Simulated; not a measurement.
**Tc of In2Au (Fm-3m) from its phonons**

What Tc do the phonons of In2Au (Fm-3m) give, and how does it depend on μ*? The cell shown first is a relaxed one, from steps not shown here.

Main program and level: unnamed code; DFT PBEsol, scalar-relativistic, plane waves, PAW, in the first sound run; inputs show where later runs differ.

Experimental background.

“Structural and electrical transport properties of superconducting Au0.7In0.3 films: A random array of superconductor-normal metal-superconductor (SNS) Josephson junctions” (2001, arxiv:cond-mat/0110281) quotes from earlier work for AuIn2 (ingot, literature value): superconducting transition temperature (upper of two reported values (0.1 and 0.2 K)) 0.2 K.

This is a report of a sequence of runs, with most program output left out.

## Step 1: The cell after earlier relaxation steps

Symmetry: Fm-3m, No. 225, cubic system. The conventional cell has a = 6.538 Å, b = 6.538 Å, c = 6.538 Å, α = 90.00°, β = 90.00°, γ = 90.00°. In has 4 Au at 2.83 Å nearest. Nearest to Au lie 8 In at 2.83 Å. Farther neighbours are not listed.

## Step 2: Coupling and resistivity: finite displacements

The run that gives the couplings also evaluates McMillan's and Allen and Dynes's formulas and, where asked, the Eliashberg equations, over a range of μ*.

The input, input.yaml:

```yaml
crystal:
  lattice:
    - [0.0, 3.2690589855, 3.2690589855]
    - [3.2690589855, 0.0, 3.2690589855]
    - [3.2690589855, 3.2690589855, 0.0]
  atoms:
    - { symbol: In, position: [0.25, 0.25, 0.25] }
    - { symbol: In, position: [0.75, 0.75, 0.75] }
    - { symbol: Au, position: [0.0, 0.0, 0.0] }
kpoints:
  mp_grid: { grid: [6, 6, 6] }
hamiltonian:
  xc: pbesol
scf:
  occupations: { method: methfessel_paxton, width: 0.2 }
output:
  eigenvalues: true
phonons:
  method: fd
  supercell: [2, 2, 2]
  temperatures: { t_max: 1000, t_step: 50 }
  qpath:
    path:
      - [[0.0, 0.0, 0.0], [0.5, 0.0, 0.5], [0.625, 0.25, 0.625]]
      - [[0.375, 0.375, 0.75], [0.0, 0.0, 0.0], [0.5, 0.5, 0.5], [0.5, 0.25, 0.75], [0.5, 0.0, 0.5]]
    npoints: 10
  electrical_resistivity:
    mesh: [8, 8, 8]
    temperatures: [20.0, 50.0, 80.0, 100.0, 150.0, 200.0, 273.0, 300.0, 400.0, 500.0, 600.0, 800.0]
  superconductivity: { mesh: [8, 8, 8], eliashberg_equations: false }
```

Run with:

```
$ dft run input.yaml --threads 8 --pin off --max-ram 16384MiB --backend cpu --events-out ev --progress --plain --runs-dir out
```

The job ended after 57 s (8 threads of Arm Neoverse V2, shared host; peak memory 4.2 GiB).

This step gave:

```yaml
volume_per_atom: 23.29 Å³
metallic_on_mesh: yes
gap_on_the_k_mesh: 0 eV
zero_point_energy: 0.05320 eV/cell
share_of_imaginary_modes_in_the_plain_interpolation_between_solved_wavevectors: 0
highest_frequency_solved_or_plainly_interpolated: 150.9 cm⁻¹
debye_temperature_second_moment: 191 K
resistivity_at_300_k: 10.24 μΩ cm
coupling_constant_lambda: 0.4038
density_of_states_at_the_fermi_level: 0.5293 states/eV a spin and cell
log_mean_phonon_energy_omega_log: 8.126 meV
transport_coupling_constant_lambda_tr: 0.3666, 0.3666, 0.3666 (xx, yy, zz)
drude_plasma_energy: 6.429, 6.429, 6.429 eV (xx, yy, zz)
resistivity_times_mean_free_path: 13.15, 13.15, 13.15 × 10⁻¹⁶ Ω m² (xx, yy, zz)
second_moment_phonon_energy_omega: 10.56 meV
```

Transition temperatures:

```tsv
μ*	McMillan Tc (K)	Allen–Dynes Tc (K)
0.08	0.643	0.655
0.1	0.418	0.425
0.12	0.249	0.253
0.13	0.185	0.188
0.14	0.133	0.135
0.16	0.0607	0.0615
0.2	0.0059	0.00597
```

## Step 3: Coupling and resistivity: r2SCAN at its own relaxed cell

The functional sets the lattice constant, the bands and the force constants.

This step: DFT r2SCAN, scalar-relativistic, plane waves, PAW.

input.yaml: that of step 2 with these lines changed.

```diff
@@ -2,5 +2,5 @@
   lattice:
-    - [0.0, 3.2690589855, 3.2690589855]
-    - [3.2690589855, 0.0, 3.2690589855]
-    - [3.2690589855, 3.2690589855, 0.0]
+    - [0.0, 3.2863193154, 3.2863193154]
+    - [3.2863193154, 0.0, 3.2863193154]
+    - [3.2863193154, 3.2863193154, 0.0]
   atoms:
@@ -12,3 +12,3 @@
 hamiltonian:
-  xc: pbesol
+  xc: r2scan
 scf:
@@ -18,4 +18,4 @@
 phonons:
-  method: fd
-  supercell: [2, 2, 2]
+  method: dfpt
+  qmesh: [2, 2, 2]
   temperatures: { t_max: 1000, t_step: 50 }
```

Run time: 2.3 min. Hardware: 8 threads; peak memory 4 GiB.

Numbers from this step:

| Quantity | Value |
| --- | --- |
| volume per atom | 23.66 Å³ |
| zero point energy | 0.05235 eV/cell |
| highest frequency, solved or plainly interpolated | 148.4 cm⁻¹ |
| Debye temperature (second moment) | 188 K |
| resistivity at 300 K | 10.21 μΩ cm |
| coupling constant λ | 0.4076 |
| density of states at the Fermi level | 0.4807 states/eV a spin and cell |
| log mean phonon energy ħω_log | 8.379 meV |
| transport coupling constant λ_tr | 0.3682, 0.3682, 0.3682 (xx, yy, zz) |
| Drude plasma energy | 6.532, 6.532, 6.532 eV (xx, yy, zz) |
| resistivity times mean free path | 13.38, 13.38, 13.38 × 10⁻¹⁶ Ω m² (xx, yy, zz) |
| second-moment phonon energy ħω₂ | 10.74 meV |

Transition temperatures:

```tsv
μ*	McMillan Tc (K)	Allen–Dynes Tc (K)
0.08	0.692	0.705
0.1	0.453	0.461
0.12	0.274	0.278
0.13	0.205	0.208
0.14	0.148	0.15
0.16	0.0691	0.07
0.2	0.00724	0.00732
```

## Step 4: Resistivity: spin–orbit coupling

Spin–orbit coupling splits bands near the Fermi level of heavy elements; the run uses the base functional.

This step: DFT PBEsol, spin-orbit coupling, plane waves, PAW.

input.yaml: that of step 3 with these lines changed.

```diff
@@ -2,5 +2,5 @@
   lattice:
-    - [0.0, 3.2863193154, 3.2863193154]
-    - [3.2863193154, 0.0, 3.2863193154]
-    - [3.2863193154, 3.2863193154, 0.0]
+    - [0.0, 3.2690589855, 3.2690589855]
+    - [3.2690589855, 0.0, 3.2690589855]
+    - [3.2690589855, 3.2690589855, 0.0]
   atoms:
@@ -12,3 +12,4 @@
 hamiltonian:
-  xc: r2scan
+  xc: pbesol
+  pseudopotentials: { kind: paw_fr }
 scf:
@@ -17,2 +18,5 @@
   eigenvalues: true
+magnetization:
+  noncollinear: true
+  spin_orbit: true
 phonons:
```

It took 3.5 min on 8 threads; peak memory 8.6 GiB.

Numbers from this step:

```
volume per atom                                   : 23.29 Å³
zero point energy                                 : 0.05317 eV/cell
highest frequency, solved or plainly interpolated : 150.2 cm⁻¹
Debye temperature (second moment)                 : 190 K
resistivity at 300 K                              : 10.96 μΩ cm
coupling constant λ                               : 0.396
density of states at the Fermi level              : 0.5257 states/eV a spin and cell
log mean phonon energy ħω_log                     : 8.279 meV
transport coupling constant λ_tr                  : 0.3642, 0.3642, 0.3642 (xx, yy, zz)
Drude plasma energy                               : 6.2, 6.2, 6.2 eV (xx, yy, zz)
resistivity times mean free path                  : 13.7, 13.7, 13.7 × 10⁻¹⁶ Ω m² (xx, yy, zz)
second-moment phonon energy ħω₂                   : 10.62 meV
```

Transition temperatures:

```tsv
μ*	McMillan Tc (K)	Allen–Dynes Tc (K)
0.08	0.597	0.607
0.1	0.38	0.387
0.12	0.222	0.225
0.13	0.162	0.164
0.14	0.114	0.116
0.16	0.0498	0.0505
0.2	0.00408	0.00412
```

The Eliashberg function α²F has structure finer than the step of the table below, so its rows give means over 0.5 meV, whole bins alone (the curve runs from 0.073 to 18.6 meV). Peaks (meV: height): α²F 5.17: 0.137, 9.40: 0.203, 12.17: 0.190, 16.98: 0.36; α²F tr 6.63: 0.137, 9.40: 0.203, 12.17: 0.167, 16.98: 0.397.

Table of Eliashberg function α²F by phonon energy; means over each step:

```tsv
phonon energy (meV)	α²F	α²F tr
0.5	9.4e-6	0
1.0	3.0e-4	9.4e-5
1.5	0.00139	5.7e-4
2.0	0.00493	0.00203
2.5	0.0133	0.00609
3.0	0.0210	0.0111
3.5	0.0328	0.0204
4.0	0.0594	0.0429
4.5	0.120	0.0989
5.0	0.135	0.117
5.5	0.136	0.123
6.0	0.132	0.127
6.5	0.121	0.129
7.0	0.0881	0.0924
7.5	0.0554	0.0534
8.0	0.0370	0.0315
8.5	0.0371	0.0310
9.0	0.119	0.114
9.5	0.144	0.150
10.0	0.0900	0.105
10.5	0.0976	0.108
11.0	0.114	0.117
11.5	0.147	0.138
12.0	0.181	0.161
12.5	0.170	0.140
13.0	0.161	0.123
13.5	0.144	0.109
14.0	0.0921	0.0776
14.5	0.0894	0.0920
15.0	0.0386	0.0394
15.5	0.0453	0.0303
16.0	0.203	0.195
16.5	0.270	0.272
17.0	0.327	0.360
17.5	0.193	0.222
18.0	0.122	0.143
```

The Eliashberg function α²F has structure finer than the step of the table below, so its rows give means over 0.5 meV, whole bins alone (the curve runs from 0.073 to 18.6 meV). Peaks (meV: height): α²F 5.17: 0.137, 9.40: 0.203, 12.17: 0.190, 16.98: 0.36; In 5.03: 0.0569, 12.17: 0.169, 16.98: 0.298; Au 5.76: 0.0822, 9.40: 0.134, 16.11: 0.0777.

Table of Eliashberg function α²F by phonon energy; means over each step:

```tsv
phonon energy (meV)	α²F	In	Au
0.5	9.4e-6	9.4e-6	9.4e-6
1.0	3.0e-4	1.6e-4	1.6e-4
1.5	0.00139	7.2e-4	6.7e-4
2.0	0.00493	0.00258	0.00237
2.5	0.0133	0.00688	0.00643
3.0	0.0210	0.0107	0.0104
3.5	0.0328	0.0160	0.0168
4.0	0.0594	0.0275	0.0320
4.5	0.120	0.0513	0.0683
5.0	0.135	0.0565	0.0787
5.5	0.136	0.0555	0.0810
6.0	0.132	0.0515	0.0802
6.5	0.121	0.0449	0.0756
7.0	0.0881	0.0328	0.0552
7.5	0.0554	0.0218	0.0336
8.0	0.0370	0.0133	0.0237
8.5	0.0371	0.0112	0.0259
9.0	0.119	0.0391	0.0801
9.5	0.144	0.0592	0.0852
10.0	0.0900	0.0738	0.0162
10.5	0.0976	0.0908	0.00682
11.0	0.114	0.104	0.0107
11.5	0.147	0.129	0.0178
12.0	0.181	0.160	0.0209
12.5	0.170	0.150	0.0195
13.0	0.161	0.141	0.0197
13.5	0.144	0.128	0.0155
14.0	0.0921	0.0792	0.0129
14.5	0.0894	0.0742	0.0152
15.0	0.0386	0.0289	0.00974
15.5	0.0453	0.0282	0.0171
16.0	0.203	0.142	0.0613
16.5	0.270	0.199	0.0703
17.0	0.327	0.265	0.0628
17.5	0.193	0.148	0.0452
18.0	0.122	0.0905	0.0318
```

## Step 5: Summary of results

- meshes: q 2×2×2, k 6×6×6, scattering 8×8×8
- coupling constant λ: 0.396
- log mean phonon energy ħω_log: 8.28 meV
- Allen–Dynes Tc at μ* = 0.1: 0.387 K
- Allen–Dynes Tc at μ* = 0.13: 0.164 K

What this shows: In the last run (PBEsol, spin–orbit coupling, q 2×2×2, k 6×6×6, scattering 8×8×8), with λ = 0.40 and ħω_log = 8.28 meV, Tc at μ* = 0.13 is 0.16 K by McMillan's formula and 0.16 K by Allen and Dynes's. Allen and Dynes's formula meets the measured 0.2 K at μ* near 0.12. Raising μ* from 0.10 to 0.16 lowers the Allen–Dynes value from 0.39 to 0.051 K. By the run's own test λ is not converged in the fine mesh: it moves by 18 % between the two finest. The run's transport test calls it not converged in the mesh; ρ(300 K) moves by 85 % in the component that moves most. λ of these runs moves by 7 to 18 % between their two finest meshes, and Tc by more, so small gaps between the runs or to the measured value rank nothing. These meshes are coarse. Over the runs, λ takes the values 0.404, 0.408 and 0.396, in the order shown. μ* is a typed number, phonons are harmonic, and spin fluctuations are left out; at μ* = 0.13 McMillan's formula turns 1 % in λ into about 7.9 % in Tc.

Comparison with the measured values:

```
                                                   quantity  measured  Allen–Dynes, PBEsol, q 2×2×2, fine 8×8×8, displacements  Allen–Dynes, r2SCAN, q 2×2×2, fine 8×8×8  Allen–Dynes, PBEsol SOC, q 2×2×2, fine 8×8×8
superconducting transition temperature (μ* = 0.13) (kelvin)       0.2                                            0.19 (-6.0 %)                             0.21 (+4.0 %)                                0.16 (-18.0 %)
```

Measured values from arxiv:cond-mat/0110281 (2001).

Verdict: For the superconducting transition temperature, of the levels listed nearest comes Allen–Dynes, r2SCAN, q 2×2×2, fine 8×8×8 (+4.0 %, good agreement) and farthest Allen–Dynes, PBEsol SOC, q 2×2×2, fine 8×8×8 (-18.0 %, fair agreement). Limits of convergence are named above.

[Logs are printed without paths, hosts, clocks, repeated set-up lines and the standing remarks that a program may print on its own settings, such as how far it seeks lower states.]

[Hosts, paths, dates, database ids (printed as entryN), source tags and the programs' standing remarks are cut or masked in the printed files.]
